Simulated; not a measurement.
**BaSrP (model structure): convergence and level of theory in optics**

How far do the settings move the optical read-outs of BaSrP (model structure)? The structure is a model built here, which may or may not match a known phase.

Main program and level: unnamed code; DFT, PBE, plane-wave PAW, default files, scalar-relativistic, independent-particle optical response without local fields.

### 1. The starting structure

The cell holds 3 atoms: 1 Ba, 1 Sr and 1 P. Cell: a = 4.205 Å, b = 4.205 Å, c = 29.948 Å, α = 90.0°, β = 90.0°, γ = 60.0°. All N replaced by P in a single layer of BaSrN. Vacuum lies along c. The height across the vacuum is the one that the program set for its solve, not the one typed.

As a file:

```cif
data_structure
_symmetry_space_group_name_H-M 'P 1'
_symmetry_Int_Tables_number 1
_cell_length_a 4.2049
_cell_length_b 4.2049
_cell_length_c 29.9476
_cell_angle_alpha 90.000
_cell_angle_beta 90.000
_cell_angle_gamma 60.000
_cell_volume 458.58
loop_
_atom_site_label
_atom_site_type_symbol
_atom_site_fract_x
_atom_site_fract_y
_atom_site_fract_z
_atom_site_occupancy
Ba1 Ba 0.66667 0.66667 0.26389 1
Sr2 Sr 0.33333 0.33333 0.36653 1
P3 P 0.00000 0.00000 0.31806 1
```

### 2. Relaxation

The structure was built or cut out here, so it is relaxed before any spectrum is computed.

This step: DFT, PBE, plane-wave PAW, default files, scalar-relativistic, relaxation.

input.yaml reads:

```yaml
crystal:
  lattice:
    - [4.20493414, 0.0, 0.0]
    - [2.10246707, 3.64157979, 0.0]
    - [0.0, 0.0, 18.87980289]
  atoms:
    - { symbol: Ba, position: [0.66666667, 0.66666667, 0.41859594] }
    - { symbol: Sr, position: [0.33333333, 0.33333333, 0.58140406] }
    - { symbol: P, position: [0.0, 0.0, 0.50451926] }
  periodic: [true, true, false]
kpoints:
  mp_grid: { grid: [7, 7, 1] }
scf:
  occupations: { method: fermi_dirac, width: 0.05 }
hamiltonian:
  xc: pbe
  pseudopotentials: { kind: paw }
output:
  forces: true
  stress: true
relax:
  f_tol: 0.02
  max_steps: 50
  cell: {}
```

Started as:

```console
$ dft run input.yaml --threads 4 --pin off --max-ram 8192MiB --backend cpu --events-out ev --progress --plain --runs-dir out
```

Numbers of over 12 decimals in the logs are rounded to 6 here.

What it wrote:

```text
[...]
F+E_penalty+E_count = -10251.48784416 eV   max|allowed force component| = 1.301e-2 eV/Å   (the final SCF, on the basis selected at the relaxed cell)
  cell:  # Å, volume = 533.5301 Å³
    - [4.535585, 0, 0]
    - [2.267793, 3.927932, 0]
    - [0, 0, 29.947570]
  atoms:
    - { symbol: Ba, position: [0.666667, 0.666667, 0.260240] }
    - { symbol: Sr, position: [0.333333, 0.333333, 0.369566] }
    - { symbol: P, position: [0, 1.8937330529851298e-19, 0.318686] }
[key lines of the parts left out:]
SCF converged after 8 iterations
Free energy (F): -10251.487844 eV
Fermi energy:    -2.859508 eV
P = ½ c Tr σ = 0.0246 N/m
```

It took 11 s on 4 threads of Intel Xeon Platinum 8488C (Sapphire Rapids), shared host; peak memory 0.85 GiB; 39 s of CPU time.

With the open boundary the program solves in a cell lengthened to 29.9 Å along the normal; volumes below are of that cell.

Relaxation path:

```csv
step,energy less that of the first step (eV),largest force component (eV/Å),volume (Å³)
1,0.0000,1.6012,458.58
2,-0.3655,0.0701,468.83
3,-0.4812,0.0211,497.21
4,-0.5294,0.0188,529.88
5,-0.5299,0.0128,533.53
6*,-0.5317,0.0130,533.53
```

Relaxation steps marked * repeat the geometry before them on a plane-wave basis chosen anew for their cell, so energy and pressure can jump there.

Forces are held to the 6 operations that the run works with; a distortion that breaks them can't arise in this run.

```csv
cell as run,before,after,change
a (Å),4.205,4.536,+7.9 %
b (Å),4.205,4.536,+7.9 %
```

The atoms that moved most (Å, along periodic axes as changes of fractional coordinates times the final cell, across vacuum about the mean position):

```csv
atom,dx,dy,dz,length
Ba1,0.000,0.000,-0.109,0.109
Sr2,0.000,0.000,0.091,0.091
P3,0.000,0.000,0.019,0.019
```

The relaxed structure:

```xyz
3
Lattice="4.5356 0.0000 0.0000 2.2678 3.9279 0.0000 0.0000 0.0000 29.9476" Properties=species:S:1:pos:R:3
Ba    4.5356    2.6186    7.7936
Sr    2.2678    1.3093   11.0676
P     0.0000    0.0000    9.5439
```

The relaxation ends with a largest force component of 0.013 eV/Å.

### 3. Spectrum

With the density converged, the vertical transitions are summed over the zone.

This step: DFT, PBE, plane-wave PAW, default files, scalar-relativistic, independent-particle optical response without local fields.

input.yaml reads:

```yaml
crystal:
  lattice:
    - [4.5355854118, 0.0, 0.0]
    - [2.2677927059, 3.9279321877, 0.0]
    - [0.0, 0.0, 29.947570429]
  atoms:
    - { symbol: Ba, position: [0.6666666667, 0.6666666667, 0.2602404852] }
    - { symbol: Sr, position: [0.3333333333, 0.3333333333, 0.3695658075] }
    - { symbol: P, position: [0.0, 0.0, 0.318685577] }
  periodic: [true, true, false]
kpoints:
  mp_grid: { grid: [9, 9, 1] }
scf:
  occupations: { method: fermi_dirac, width: 0.05 }
hamiltonian:
  xc: pbe
  pseudopotentials: { kind: paw }
output:
  optics:
    e_range: [0, 20]
    de: 0.05
    sigma: 0.1
    drude_damping: 0.1
    nscf_kmesh: { grid: [18, 18, 1] }
    bands: { spectra_wanted_up_to: 20 }
```

What it wrote:

```text
[...]
Crystal: 3 atoms, lattice volume = 533.530 Å³
Basis set: ecut = 420 eV, 10427 PW (Γ)
Bands: 17, of which v1, the nominal top of the filled ones, is band 13 counted from 1 (12 counted from 0)
[...]
k-points: 12 of 81 (time reversal used)
[...]
SCF 1 converged in 14 iterations: F = -10251.486883 eV  dr2 = 3.74e-12
[...]
SCF converged after 14 iterations
Free energy (F): -10251.486883 eV
[...]
Fermi energy:    -2.845953 eV
[...]
(head of the table of spectra)
# intraband_term = drude
# n_periodic_directions = 2
# eps1_interband_at_0(xx yy zz xy xz yz) = 12.403283 12.403283 10.343162 -0.000000 0.000000 -0.000000
# eps1_interband_at_0_completed(xx yy zz) = 12.404554 12.404554 10.344420
# k_sum = mesh_cells
# eps2_relative_error = 0.0012
# drude_weight_relative_error = 0.0061
# eps1_interband_at_0_relative_error = 0.0166
# f_sum_interband_n_eff(xx yy zz) = 23.165376 23.165376 23.618061
# f_sum_interband_n_eff_momentum_only(xx yy zz) = 23.466007 23.466007 23.866140
# fermi_ev = -2.849105
# fermi_mp_grid = 18 18 1
# fermi_mp_shift = 0 0 0
# occupation_method = fermi_dirac
# smearing_width_ev = 5e-2
# drude_damping_ev = 1e-1
# drude_plasma_energy_squared_ev2(xx yy zz xy xz yz) = 1.128729 1.128729 0.000000 -0.000000 0.000000 0.000000
# drude_plasma_energy_ev(xx yy zz) = 1.062416 1.062416 0.000000
# f_sum_intraband_n_eff(xx yy zz) = 0.436751 0.436751 0.000000
# f_sum_n_eff(xx yy zz) = 23.602127 23.602127 23.618061 of n_electrons = 25.000000
```

Wall time 3.7 min (4 threads); peak memory 3.4 GiB.

Numbers from this step:

- strongest absorbance peak: 6.431 eV
- peak absorbance: 11.68 %
- bands summed: 193
- spectra valid up to: 27.91 eV
- program's estimate of the k-sum error in Im epsilon: 0.12 %
- electrons in the f-sum: 23.60

The absorbance of the free sheet, E ∥ x or y has structure finer than the step of the table below, so its rows give means over 0.5 eV, whole bins alone (the curve runs from 0.3 to 20 eV). Peaks (eV: height): 2.50: 8.84, 3.40: 9.18, 4.00: 8.56, 5.60: 8.79, 6.45: 11.6, 14.70: 8.83, 18.75: 9.97.

Absorbance of the free sheet, E ∥ x or y against photon energy; means over each step:

photon energy (eV), absorbance of the free sheet, E ∥ x or y (%) and a bar:
```
      1.0        0.6 
      1.5        0.6 
      2.0        3.6 ##########
      2.5        7.8 #########################
      3.0        6.8 #####################
      3.5        8.2 ##########################
      4.0        7.0 ######################
      4.5        6.4 ####################
      5.0        5.7 ##################
      5.5        7.0 ######################
      6.0        7.6 ########################
      6.5        9.2 ##############################
      7.0        4.8 ###############
      7.5        3.9 ###########
      8.0        3.5 ##########
      8.5        2.5 #######
      9.0        2.0 #####
      9.5        2.1 #####
     10.0        1.9 ####
     10.5        1.7 ####
     11.0        2.0 #####
     11.5        1.8 ####
     12.0        1.8 ####
     12.5        1.9 ####
     13.0        1.8 ####
     13.5        1.3 ##
     14.0        3.5 ##########
     14.5        6.9 ######################
     15.0        4.5 #############
     15.5        4.2 ############
     16.0        4.0 ############
     16.5        4.8 ###############
     17.0        6.1 ###################
     17.5        5.7 ##################
     18.0        7.1 #######################
     18.5        7.2 #######################
     19.0        8.3 ###########################
     19.5        4.2 ############
```

### 4. Functional LDA

The cell stays as it is, so only the potential changes with the functional.

This step: DFT, LDA, plane-wave PAW, default files, scalar-relativistic, independent-particle optical response without local fields.

input.yaml, as its differences from that of step 3:

```diff
@@ -15,3 +15,3 @@
 hamiltonian:
-  xc: pbe
+  xc: lda
   pseudopotentials: { kind: paw }
```

What it wrote:

```text
[...]
Crystal: 3 atoms, lattice volume = 533.530 Å³
Basis set: ecut = 420 eV, 10427 PW (Γ)
Bands: 17, of which v1, the nominal top of the filled ones, is band 13 counted from 1 (12 counted from 0)
[...]
k-points: 12 of 81 (time reversal used)
[...]
SCF 1 converged in 14 iterations: F = -9951.777352 eV  dr2 = 4.08e-12
[...]
SCF converged after 14 iterations
Free energy (F): -9951.777352 eV
[...]
Fermi energy:    -2.868569 eV
[...]
(head of the table of spectra)
# intraband_term = drude
# n_periodic_directions = 2
[...]
# eps1_interband_at_0_completed(xx yy zz) = 12.977245 12.977245 10.007831
# k_sum = mesh_cells
# eps2_relative_error = 0.0013
# drude_weight_relative_error = 0.0066
# eps1_interband_at_0_relative_error = 0.0161
# f_sum_interband_n_eff(xx yy zz) = 23.144561 23.144561 23.595760
# f_sum_interband_n_eff_momentum_only(xx yy zz) = 23.508981 23.508981 23.906273
# fermi_ev = -2.872480
# fermi_mp_grid = 18 18 1
# fermi_mp_shift = 0 0 0
# occupation_method = fermi_dirac
# smearing_width_ev = 5e-2
# drude_damping_ev = 1e-1
[...]
# drude_plasma_energy_ev(xx yy zz) = 1.057805 1.057805 0.000000
# f_sum_intraband_n_eff(xx yy zz) = 0.432967 0.432967 0.000000
# f_sum_n_eff(xx yy zz) = 23.577528 23.577528 23.595760 of n_electrons = 25.000000
```

The job ended after 4 min (4 threads; peak memory 3.4 GiB; 14 min of CPU time).

Numbers from this step:

```
strongest absorbance peak                           : 6.336 eV
peak absorbance                                     : 11.57 %
spectra valid up to                                 : 27.89 eV
program's estimate of the k-sum error in Im epsilon : 0.13 %
electrons in the f-sum                              : 23.58
```

The absorbance of the free sheet has structure finer than the step of the table below, so its rows give means over 1 eV, whole bins alone (the curve runs from 0.3 to 20 eV). Peaks (eV: height): base run 2.5: 8.84, 3.4: 9.18, 4.0: 8.56, 5.6: 8.79, 6.5: 11.6, 14.7: 8.83, 18.8: 9.97; functional LDA 2.5: 8.65, 3.3: 9.21, 3.9: 8.73, 5.5: 8.75, 6.3: 11.5, 14.7: 8.76, 18.6: 10.2.

The runs together. Table of absorbance of the free sheet by photon energy; means over each step:

| photon energy (eV) | base run (%) | functional LDA (%) |
| --- | --- | --- |
| 1 | 1.08 | 1.15 |
| 2 | 3.97 | 4.54 |
| 3 | 7.49 | 7.62 |
| 4 | 6.85 | 6.97 |
| 5 | 5.98 | 6.08 |
| 6 | 8.46 | 8.63 |
| 7 | 5.53 | 4.95 |
| 8 | 3.28 | 3.10 |
| 9 | 2.11 | 2.03 |
| 10 | 1.89 | 1.83 |
| 11 | 1.93 | 1.86 |
| 12 | 1.82 | 1.77 |
| 13 | 1.74 | 1.70 |
| 14 | 3.49 | 4.09 |
| 15 | 5.12 | 4.90 |
| 16 | 4.15 | 4.15 |
| 17 | 5.84 | 5.84 |
| 18 | 6.68 | 6.71 |
| 19 | 7.36 | 7.11 |

The strongest peak goes from 6.43 to 6.34 eV, at about the same cost.

### 5. Spin-orbit coupling

Spin-orbit coupling splits p, d and f bands, most on heavy atoms, and doubles the states to solve for.

This step: DFT, PBE, plane-wave PAW, default files, with spin-orbit coupling, independent-particle optical response without local fields.

input.yaml, as its differences from that of step 4:

```diff
@@ -15,4 +15,7 @@
 hamiltonian:
-  xc: lda
-  pseudopotentials: { kind: paw }
+  xc: pbe
+  pseudopotentials: { kind: paw_fr }
+magnetization:
+  noncollinear: true
+  spin_orbit: true
 output:
```

What it wrote:

```text
[...]
Crystal: 3 atoms, lattice volume = 533.530 Å³
Basis set: ecut = 420 eV, 10427 PW (Γ)
Bands: 34, of which v1, the nominal top of the filled ones, is band 25 counted from 1 (24 counted from 0)
[...]
k-points: 12 of 81 (time reversal used)
[...]
SCF 1 converged in 16 iterations: F = -10256.863767 eV  dr2 = 5.53e-12
[...]
SCF converged after 16 iterations
Magnetization: |M| = 0.0000 μB,  M = (+0.0000, +0.0000, +0.0000) μB
[...]
Free energy (F): -10256.863767 eV
[...]
Fermi energy:    -2.845529 eV
[...]
(head of the table of spectra)
# intraband_term = drude
# n_periodic_directions = 2
[...]
# eps1_interband_at_0_completed(xx yy zz) = 12.578818 12.578818 10.035311
# k_sum = mesh_points (memory, the host's limit or a device's, does not hold the sum between the k-points)
# f_sum_interband_n_eff(xx yy zz) = 23.174978 23.174978 23.622056
# f_sum_interband_n_eff_momentum_only(xx yy zz) = 23.454783 23.454783 23.849806
# fermi_ev = -2.848209
# fermi_mp_grid = 18 18 1
# fermi_mp_shift = 0 0 0
# occupation_method = fermi_dirac
# smearing_width_ev = 5e-2
# intraband_participation_number = 126.124001 of 324 mesh points
# intraband_mesh_spread = 0.185658
# drude_damping_ev = 1e-1
[...]
# drude_plasma_energy_ev(xx yy zz) = 1.051851 1.051851 0.000000
# intraband_mesh_error_estimate(xx yy zz lowest highest) = -0.048453 -0.048453 none -0.048453 -0.048453
# f_sum_intraband_n_eff(xx yy zz) = 0.428108 0.428108 0.000000
# f_sum_n_eff(xx yy zz) = 23.603087 23.603087 23.622056 of n_electrons = 25.000000
```

It took 20 min on 4 threads; peak memory 7.2 GiB.

Read-outs, printed or worked out from the files:

| Quantity | Value |
| --- | --- |
| bands summed | 386 |
| spectra valid up to | 28.11 eV |
| electrons in the f-sum | 23.60 |

The sum runs over mesh points 0.09 Å⁻¹ apart with no interpolation, so peaks are partly noise of the mesh, and the Drude plasma energy, a sum over the Fermi surface, isn't converged.

The absorbance of the free sheet has structure finer than the step of the table below, so its rows give means over 0.5 eV, whole bins alone (the curve runs from 0.3 to 20 eV). Peaks (eV: height): base run 2.50: 8.84, 3.40: 9.18, 4.00: 8.56, 5.60: 8.79, 6.45: 11.6, 14.70: 8.83, 18.75: 9.97; spin-orbit coupling 2.55: 8.46, 3.40: 9.12, 4.00: 8.55, 5.65: 8.94, 6.45: 11.6, 16.15: 7.48, 18.10: 8.91.

The runs together. The absorbance of the free sheet by photon energy; means over each step:

| photon energy (eV) | base run (%) | spin-orbit coupling (%) |
| --- | --- | --- |
| 1.0 | 0.636 | 0.635 |
| 1.5 | 0.583 | 0.570 |
| 2.0 | 3.58 | 3.59 |
| 2.5 | 7.80 | 7.75 |
| 3.0 | 6.77 | 6.79 |
| 3.5 | 8.18 | 8.15 |
| 4.0 | 6.97 | 6.99 |
| 4.5 | 6.40 | 6.35 |
| 5.0 | 5.68 | 5.74 |
| 5.5 | 6.97 | 6.96 |
| 6.0 | 7.61 | 7.59 |
| 6.5 | 9.23 | 9.22 |
| 7.0 | 4.82 | 4.87 |
| 7.5 | 3.86 | 3.87 |
| 8.0 | 3.54 | 3.55 |
| 8.5 | 2.54 | 2.55 |
| 9.0 | 2.00 | 2.02 |
| 9.5 | 2.10 | 2.11 |
| 10.0 | 1.87 | 1.90 |
| 10.5 | 1.73 | 1.72 |
| 11.0 | 1.97 | 1.97 |
| 11.5 | 1.83 | 1.83 |
| 12.0 | 1.84 | 1.85 |
| 12.5 | 1.87 | 1.89 |
| 13.0 | 1.83 | 1.86 |
| 13.5 | 1.29 | 3.61 |
| 14.0 | 3.53 | 5.62 |
| 14.5 | 6.94 | 2.64 |
| 15.0 | 4.47 | 3.17 |
| 15.5 | 4.16 | 3.91 |
| 16.0 | 3.97 | 6.06 |
| 16.5 | 4.77 | 4.86 |
| 17.0 | 6.13 | 5.73 |
| 17.5 | 5.67 | 5.54 |
| 18.0 | 7.10 | 6.58 |
| 18.5 | 7.23 | 6.73 |
| 19.0 | 8.30 | 5.19 |
| 19.5 | 4.18 | 5.77 |

### 6. One more variant

In this try the input is made faulty on purpose, to show what that does.

This step: DFT, PBE, plane-wave PAW, default files, scalar-relativistic, independent-particle optical response without local fields.

input.yaml, the sections that differ from step 5:

```yaml
crystal:
  lattice:
    - [4.5355854118, 0.0, 0.0]
    - [2.2677927059, 3.9279321877, 0.0]
    - [0.0, 0.0, 29.947570429]
  atoms:
    - { symbol: Ba, position: [0.6666666667, 0.6666666667, 0.2602404852], spin: 2.0 }
    - { symbol: Sr, position: [0.3333333333, 0.3333333333, 0.3695658075] }
    - { symbol: P, position: [0.0, 0.0, 0.318685577] }
  periodic: [true, true, false]
scf:
  occupations: { method: fermi_dirac, width: 0.05 }
  max_iter: 50
hamiltonian:
  xc: pbe
  pseudopotentials: { kind: paw }
# kpoints, output: as in step 5
# magnetization: removed
```

What it wrote:

```text
Error: inconsistent input (magnetization.spin_polarized): false but per-atom `spin:`, `per_species`, `initial_magnetization`, `magnetic_field`, or `spin_locking` is set
```

The job ended after 0.02 s (4 threads; peak memory 0.052 GiB).

The run ended with an error.

The program's message: “Error: inconsistent input (magnetization.spin_polarized): false but per-atom `spin:`, `per_species`, `initial_magnetization`, `magnetic_field`, or `spin_locking` is set”

The change that led to it: crystal.atoms[0].spin = 2.0.

The cure is to go back to the base run's input.

### 7. Line width, 0.03 eV

The broadening is typed; it stands in for lifetimes and for the finite mesh, and it sets peak heights.

input.yaml, as its differences from that of step 6:

```diff
@@ -6,3 +6,3 @@
   atoms:
-    - { symbol: Ba, position: [0.6666666667, 0.6666666667, 0.2602404852], spin: 2.0 }
+    - { symbol: Ba, position: [0.6666666667, 0.6666666667, 0.2602404852] }
     - { symbol: Sr, position: [0.3333333333, 0.3333333333, 0.3695658075] }
@@ -14,3 +14,2 @@
   occupations: { method: fermi_dirac, width: 0.05 }
-  max_iter: 50
 hamiltonian:
@@ -22,3 +21,3 @@
     de: 0.05
-    sigma: 0.1
+    sigma: 0.03
     drude_damping: 0.1
```

What it wrote:

```text
[...]
Crystal: 3 atoms, lattice volume = 533.530 Å³
Basis set: ecut = 420 eV, 10427 PW (Γ)
Bands: 17, of which v1, the nominal top of the filled ones, is band 13 counted from 1 (12 counted from 0)
[...]
k-points: 12 of 81 (time reversal used)
[...]
SCF 1 converged in 14 iterations: F = -10251.486883 eV  dr2 = 3.74e-12
[...]
SCF converged after 14 iterations
Free energy (F): -10251.486883 eV
[...]
Fermi energy:    -2.845953 eV
[...]
(head of the table of spectra)
# intraband_term = drude
# n_periodic_directions = 2
[...]
# eps1_interband_at_0_completed(xx yy zz) = 12.239231 12.239231 9.665356
# k_sum = mesh_cells
# eps2_relative_error = 0.0018
# drude_weight_relative_error = 0.0018
# eps1_interband_at_0_relative_error = 0.0037
# f_sum_interband_n_eff(xx yy zz) = 23.166927 23.166927 23.620114
# f_sum_interband_n_eff_momentum_only(xx yy zz) = 23.467986 23.467986 23.868685
# fermi_ev = -2.849115
# fermi_mp_grid = 18 18 1
# fermi_mp_shift = 0 0 0
# occupation_method = fermi_dirac
# smearing_width_ev = 5e-2
# drude_damping_ev = 1e-1
[...]
# drude_plasma_energy_ev(xx yy zz) = 1.062412 1.062412 0.000000
# f_sum_intraband_n_eff(xx yy zz) = 0.436747 0.436747 0.000000
# f_sum_n_eff(xx yy zz) = 23.603674 23.603674 23.620114 of n_electrons = 25.000000
```

Run time: 4.6 min. Hardware: 4 threads; peak memory 3.4 GiB; 17 min of CPU time.

Read-outs, printed or worked out from the files:

| Property | Result |
| --- | --- |
| strongest absorbance peak | 6.434 eV |
| peak absorbance | 14.27 % |
| bands summed | 193 |
| spectra valid up to | 28.12 eV |
| program's estimate of the k-sum error in Im epsilon | 0.18 % |

[end of part 1 of 2]

[Logs are printed without paths, hosts, clocks, repeated set-up lines and the standing remarks that a program may print on its own settings, such as how far it seeks lower states.]

[Hosts, paths, dates, database ids (printed as entryN), source tags and the programs' standing remarks are cut or masked in the printed files.]
